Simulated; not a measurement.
# The substitutional impurity Ba_Sr in SrO (Fm-3m) at charge 0, part 2 of 2

One charge state (0) of a substitutional impurity in SrO (Fm-3m), run in a cell of 54 host atoms with 1 Sr taken out and 1 Ba put in.

Plane-wave PAW DFT, r2SCAN; relaxation and single points of a defect supercell.

So far: The structure; Relaxation, r2SCAN.

## 3. Levels and charges at this geometry

Level of this step: plane-wave PAW DFT, r2SCAN; single point of a neutral defect supercell on the structure relaxed with r2SCAN; PAW set soft_1.

The relaxed structure is kept and the sampling changed to a 2×2×2 shifted mesh. This run also reports how far each state near the gap is spread.

The sampling is now a 2×2×2 shifted mesh.

The input, q0.point/input.yaml:

```yaml
crystal:
  checkpoint: "../q0.relax.run"
  host: checkpoint
basis:
  ecutwfc: 500
  xc_grid: 2
hamiltonian:
  xc: r2scan
  pseudopotentials: { kind: paw, paw: { folder: soft_1 } }
kpoints:
  mp_grid: { grid: [2, 2, 2], shift: [0.5, 0.5, 0.5] }
scf:
  occupations: { method: fermi_dirac, width: 0.01 }
  max_iter: 80
output:
  forces: true
  eigenvalues: true
  charged_corrections:
    epsilon: 3.86
    static_epsilon: 21.43
    defect_position: [0.5, 0.5, 0.5]
  eigenstates: { localisation: true }
  populations: true
  band_densities: [{ bands: [v1, v1] }, { bands: [c1, c1] }]
  write_density: true
  write_potential: true
  volumetric_format: npy
checkpoint:
  read: "../q0.relax.run"
  write: "../q0.point.run"
  compress: false
  write_wavefunctions: false
  write_every: 100000
```

Command:

```bash
$ dft run input.yaml --threads 4 --pin off --max-ram 15073MiB --backend cpu --events-out ev --progress --plain --runs-dir out
```

Numbers of over 12 decimals in the logs are rounded to 6 here.

Log:

```text
[...]
crystal.checkpoint: the structure is that of <dir>, a `relax` run, at its step 5: its result, under r2scan at a charge of 0 e; 54 atoms read, 0 with a starting moment; crystal.structure_sha256 for this input is
[...]
Crystal: 54 atoms, lattice volume = 927.516 Å³
Basis set: ecut = 500 eV, 23505 PW (Γ), exchange–correlation on 160×160×160 points (8 copies of the dense FFT grid, shifted against one another)
Bands: 270, of which v1, the nominal top of the filled ones, is band 216 counted from 1 (215 counted from 0)
Symmetry: 1 space group operations
[...]
k-points: 4 of 8 (time reversal used)
[...]
SCF iter   1: F=—  HF=-113839.709216 eV  |F-HF|=—  |Δ(HF+E_count)|=         —  Δρ=5.60e-4  dr2=3.10e-3  dr2_τ=1.64e-4  ethr=3.94e-7  ⟨swp⟩=9.5  Hψ=10531  notcnv=0  defer=42
eigensolver tolerance schedule calibrated: the retry pair's looser diagonalisation under-reported the residual by θ = 0.45 (0.12/decade); [...]
[...]
SCF iter   2: F=—  HF=-113839.708564 eV  |F-HF|=—  |Δ(HF+E_count)|=   6.52e-4  Δρ=2.72e-4  dr2=3.15e-4  dr2_τ=1.25e-4  ethr=3.94e-7  ⟨swp⟩=2.0  Hψ=1988  notcnv=0  defer=54
[...]
SCF iter   6: F=-113839.710246 eV  HF=-113839.710246 eV  |F-HF|=4.62e-8  |Δ(HF+E_count)|=   3.72e-8  Δρ=2.98e-6  dr2=6.57e-8  dr2_τ=1.02e-8  ethr=1.73e-11  ⟨swp⟩=21.0  Hψ=10590  notcnv=0
SCF 1 converged in 6 iterations: F = -113839.710246 eV  dr2 = 6.57e-8
[...]
SCF converged after 6 iterations
Free energy (F): -113839.710246 eV
[...]
Internal energy: -113839.710246 eV  (E = F + TS)
E sigma→0 (E₀):  -113839.710246 eV
Fermi energy:    9.595823 eV
[...]
--- Forces (eV/Å), atoms counted from 1 ---
  atom   1  Sr    -0.00023590    -0.00024822    -0.00074650
  atom   2  O      0.00022566     0.00057696    -0.00036223
  [... 24 atoms left out ...]
  atom  27  Ba     0.00031315     0.00129592     0.00065492
  [... 1 atom left out ...]
  atom  29  Sr    -0.00413813    -0.00033779    -0.00047617
  atom  30  O     -0.00025134    -0.00047307    -0.00414809
  [... 2 atoms left out ...]
  atom  33  Sr    -0.00172197     0.00103880    -0.00113294
  atom  34  O      0.00174427    -0.00480762    -0.00010313
  [... 1 atom left out ...]
  atom  36  O      0.00465292    -0.00281092    -0.00013877
  [... 8 atoms left out ...]
  atom  45  Sr     0.00013151     0.00035203    -0.00248728
  atom  46  O     -0.00396287    -0.00063363    -0.00031784
  [... 1 atom left out ...]
  atom  48  O     -0.00034727     0.00387132     0.00122839
  [... 3 atoms left out ...]
  atom  52  O      0.00024412    -0.00132814     0.00467640
  [... 2 atoms left out ...]
  max |Σ_I F_I| component: 7.94e-3 eV/Å
--- Band table (eV) ---
[...]
[... further k-points left out ...]
--- Löwdin populations: 54 sites ---
  site symbol       q [e]
     0     Sr      8.3327
     1      O      7.3814
  [... 24 atoms left out ...]
    26     Ba      8.2420
  [... 1 atom left out ...]
    28     Sr      8.3346
    29      O      7.3803
  [... 2 atoms left out ...]
    32     Sr      8.3346
    33      O      7.3804
  [... 1 atom left out ...]
    35      O      7.3803
  [... 8 atoms left out ...]
    44     Sr      8.3346
    45      O      7.3803
  [... 1 atom left out ...]
    47      O      7.3803
  [... 3 atoms left out ...]
    51      O      7.3803
  [... 2 atoms left out ...]
  spilling = 0.018275 (of n_electrons = 432.000000)
--- Band densities, each state counted as filled ---
  window                                       electrons  max residual (eV)  cut levels
  bands: [v1, v1]                               2.000000             2.5e-9           1
  bands: [c1, c1]                               2.000000             1.9e-4           0
```

Elapsed: 2.4 min, on 4 threads of Arm Neoverse V1, shared host; peak memory 5.7 GiB; 9.1 min of CPU time.

Reading the cycles: dr2 is the Hartree energy of the density residual (eV), the measure of convergence; HF is the Harris–Foulkes estimate of the energy, which meets the free energy F at convergence.

Under r2SCAN at a 2×2×2 shifted mesh the largest force component on this structure is 0.00 eV/Å.

From eigenstates.tsv, first k-point; energies on the run's zero. The participation number counts the atoms that a state is spread over, of 54; bands count from 0.

```tsv
spin	band	energy (eV)	occupation	participation	largest share on	share
both	210	7.445	2.00	26.2	O16	0.05
both	211	7.521	2.00	25.9	O26	0.05
both	212	7.522	2.00	25.9	O10	0.05
both	213	7.579	2.00	10.3	O2	0.15
both	214	7.600	2.00	7.8	O36	0.21
both	215	7.600	2.00	7.8	O48	0.18
both	216	11.811	0.00	46.7	Ba27	0.05
both	217	11.851	0.00	46.6	Ba27	0.05
both	218	11.851	0.00	46.6	Ba27	0.05
both	219	12.332	0.00	47.1	Ba27	0.05
both	220	12.332	0.00	46.9	Ba27	0.04
```

Under r2SCAN at the first k-point of a 2×2×2 shifted mesh, the highest filled state is spread over 8 of 54 atoms, and the lowest empty one, 4.21 eV above it, is spread over 47 of 54 atoms.

Löwdin populations of the atoms near the centre, and their excess over far atoms of the same element, which can also hold differences between inequivalent host sites (the log counts sites from 0):

```tsv
atom	distance from the centre (Å)	electrons	excess
Ba27	0.01	8.242	-
O36	2.66	7.380	0.003
O52	2.66	7.380	0.003
O48	2.66	7.380	0.003
O34	2.66	7.380	0.003
O30	2.67	7.380	0.003
O46	2.67	7.380	0.003
Sr33	3.66	8.335	0.002
```

Smooth density of the highest filled band in the ac plane at fractional y = 0.500, through the centre, with atoms of Sr and Ba within 0.45 Å of it.

Ten steps, logarithmic in the rise over the least value, from '0' (0.00 × 1e-2 Å⁻³) to '9' (2.22 × 1e-2 Å⁻³), each cell a mean:
```
0000000000000000001100000000000
0011100000000011001100000000000
0012200000000022210000001000000
0001100000000000100000000000000
0000011101111000110000000001000
0000001222333210010000000000000
0000001233344322110000000000000
0000001233333322232100000000000
0000001233224542234320000000110
0000000234347887324432000000111
0011100123248998522332101101000
0012100012226886665222100102100
0001101012222456898622210002210
1110001101343226999733321000100
1110000000234423677523432000000
0000000000013331233223432000000
0000000000001222233333332000000
0000000000000001223333322000000
0000100000000110011222122100000
0000000000000010000000001100000
0000001000000011100000000012100
0000000000001012210000000012210
0000000000011100110000000000100
0000000000001100000000000000000
```
Columns run along a (10.9 Å), rows up along c (10.9 Å). Atoms in or near the plane, at fractional coordinates: Sr at (0.17, 0.17), Sr at (0.16, 0.50), Sr at (0.16, 0.83), Sr at (0.50, 0.16), Ba at (0.50, 0.50), Sr at (0.50, 0.83), Sr at (0.84, 0.16), Sr at (0.84, 0.50), Sr at (0.83, 0.83).

Smooth density of the lowest empty band in the ac plane at fractional y = 0.500, through the centre, with atoms of Sr and Ba within 0.45 Å of it.

Values in units of 1e-3 Å⁻³, 13 rows by 16 columns, each cell a mean:
```
2.9 3.8 3.3 2.0 1.8 1.9 3.0 4.2 2.9 2.6 2.4 2.4 2.7 2.6 2.7 2.8
3.0 4.7 2.5 2.6 2.2 2.0 2.9 3.2 3.3 3.1 2.3 2.8 3.2 2.4 3.5 2.6
2.0 2.6 2.1 2.8 4.0 3.0 3.2 3.3 2.1 3.3 2.2 2.3 3.3 1.8 3.2 2.5
1.8 1.8 2.6 4.1 4.0 3.7 3.5 3.3 4.8 4.2 2.1 1.9 2.3 2.8 3.1 2.4
2.2 2.0 2.4 3.1 3.7 4.4 5.1 4.6 5.4 5.5 3.8 2.2 2.2 2.3 2.4 2.4
3.4 4.4 3.0 3.6 3.3 4.2 5.6 4.1 7.0 8.0 5.5 4.8 3.6 3.3 3.1 2.6
2.7 4.3 1.6 2.6 4.4 4.5 6.5 5.0 4.1 5.7 4.8 3.8 3.6 0.9 4.4 3.3
2.7 2.6 3.4 3.1 4.0 4.9 6.7 7.9 4.9 5.6 4.9 3.5 3.3 3.5 3.3 3.5
2.3 2.4 2.2 2.2 1.9 2.7 4.6 5.1 4.2 4.5 4.4 3.8 3.4 2.5 1.9 1.9
2.2 3.2 3.2 2.8 2.2 1.9 3.1 5.0 3.7 3.3 3.6 4.0 4.3 3.4 2.0 1.8
2.2 3.4 1.2 2.9 2.7 2.2 3.1 2.2 1.9 3.6 2.7 3.3 3.4 1.0 3.1 2.3
2.6 3.0 3.3 3.0 3.1 2.3 2.6 3.6 4.0 3.4 2.0 1.9 2.3 3.0 4.7 3.6
2.7 2.7 2.4 2.4 2.2 2.3 2.6 2.6 3.3 3.4 2.1 1.8 1.9 2.5 3.5 2.9
```
Columns run along a (10.9 Å), rows up along c (10.9 Å). Atoms in or near the plane, at fractional coordinates: Sr at (0.17, 0.17), Sr at (0.16, 0.50), Sr at (0.16, 0.83), Sr at (0.50, 0.16), Ba at (0.50, 0.50), Sr at (0.50, 0.83), Sr at (0.84, 0.16), Sr at (0.84, 0.50), Sr at (0.83, 0.83).

Valence density in the ac plane at fractional y = 0.500, through the centre, with atoms of Sr and Ba within 0.45 Å of it. It is the smooth field of the valence electrons, not physical close to the nuclei.

Values in e/Å³, 13 rows by 16 columns, each cell a mean:
```
0.1 0.4 0.4 0.1 0.1 0.1 0.2 0.5 0.2 0.1 0.1 0.1 0.4 0.3 0.1 0.1
0.1 1.4 2.2 1.3 0.2 0.1 0.7 2.2 1.8 0.4 0.1 0.3 1.9 2.0 0.8 0.1
0.1 0.5 1.9 2.2 0.6 0.1 0.2 1.5 2.3 1.2 0.1 0.1 1.0 2.1 1.9 0.3
0.1 0.1 0.2 0.5 0.3 0.1 0.1 0.1 0.5 0.4 0.1 0.1 0.1 0.4 0.5 0.2
0.1 0.1 0.1 0.1 0.1 0.1 0.2 0.2 0.1 0.1 0.1 0.1 0.2 0.1 0.1 0.1
0.1 1.1 1.7 0.7 0.1 0.1 0.7 1.1 0.9 0.2 0.1 0.3 1.5 1.5 0.4 0.1
0.1 0.9 2.2 2.2 0.5 0.1 0.5 1.0 0.8 0.9 0.1 0.2 1.5 2.2 1.8 0.2
0.1 0.1 0.7 1.2 0.4 0.1 0.1 0.5 1.0 0.8 0.2 0.1 0.2 1.0 1.1 0.3
0.1 0.1 0.1 0.1 0.1 0.1 0.1 0.1 0.1 0.1 0.1 0.1 0.1 0.1 0.1 0.1
0.1 0.7 0.9 0.3 0.1 0.1 0.4 1.0 0.5 0.1 0.1 0.2 0.9 0.7 0.1 0.1
0.1 1.2 2.3 1.8 0.3 0.1 0.6 2.3 2.1 0.7 0.1 0.2 1.9 2.2 1.3 0.1
0.1 0.2 1.4 1.9 0.6 0.1 0.1 1.0 2.0 1.1 0.1 0.1 0.5 1.7 1.7 0.3
0.1 0.1 0.1 0.2 0.1 0.1 0.1 0.1 0.2 0.2 0.1 0.1 0.1 0.1 0.2 0.1
```
Columns run along a (10.9 Å), rows up along c (10.9 Å). Atoms in or near the plane, at fractional coordinates: Sr at (0.17, 0.17), Sr at (0.16, 0.50), Sr at (0.16, 0.83), Sr at (0.50, 0.16), Ba at (0.50, 0.50), Sr at (0.50, 0.83), Sr at (0.84, 0.16), Sr at (0.84, 0.50), Sr at (0.83, 0.83).

From the caveats of place-levels on the r2SCAN run of this state at a 2×2×2 shifted mesh, each cut to its opening words:

- charge 0: its alignment with the host at atomic sites is doubtful: the cell is too small to show whether the defect's potential has decayed: take a larger one

## 4. Results

```
charge                                                                 : 0
total moment                                                           : none, the run has no spin polarisation
energy gained in the first finished relaxation of this state as set up : 0.67 eV, from the randomly displaced start
largest displacement from the ideal sites                              : 0.08 Å
neighbours of Ba27                                                     : O 2.66, O 2.66, O 2.66, O 2.66, O 2.66, O 2.66 Å
move of Ba27 off its site                                              : 0.00 Å
highest filled state at the first k-point                              : spread over 8 of 54 atoms
lowest empty state at the first k-point                                : 4.21 eV above it, spread over 47 of 54 atoms
```

At charge 0 the cell relaxes by 0.67 eV from its start (a figure that depends in part on that start) in its first finished relaxation; after the last one (r2SCAN) atoms stand up to 0.08 Å from the ideal sites; at the first k-point the highest filled state is spread over 8 of 54 atoms and the lowest empty one lies 4.21 eV above it. place-levels (r2SCAN) holds charge 0 at 0 μB, and puts (+1/0) at 0.00 eV (with band filling) and (0/−1) at 3.84 eV (with band filling) above the valence top, with a gap of 3.80 eV. The energy fell by 0.669 eV from the randomly displaced start; against the sites as typed, O46 ends farthest off, by 0.08 Å, once the mean shift is taken out. Limits: r2SCAN makes the gap too small and tends to spread out bound carriers; spin–orbit coupling, which can matter with heavy atoms, is left out.

[Logs are printed without paths, hosts, clocks, repeated set-up lines and the standing remarks that a program may print on its own settings, such as how far it seeks lower states.]

[Hosts, paths, dates, database ids (printed as entryN), source tags and the programs' standing remarks are cut or masked in the printed files.]

[A defect's name tells the site on which it was built; relaxed atoms can leave that site.]

[For some hosts the program warned that the k-mesh of the response run may be too coarse for force constants and the static dielectric constant; such warnings are not shown here.]
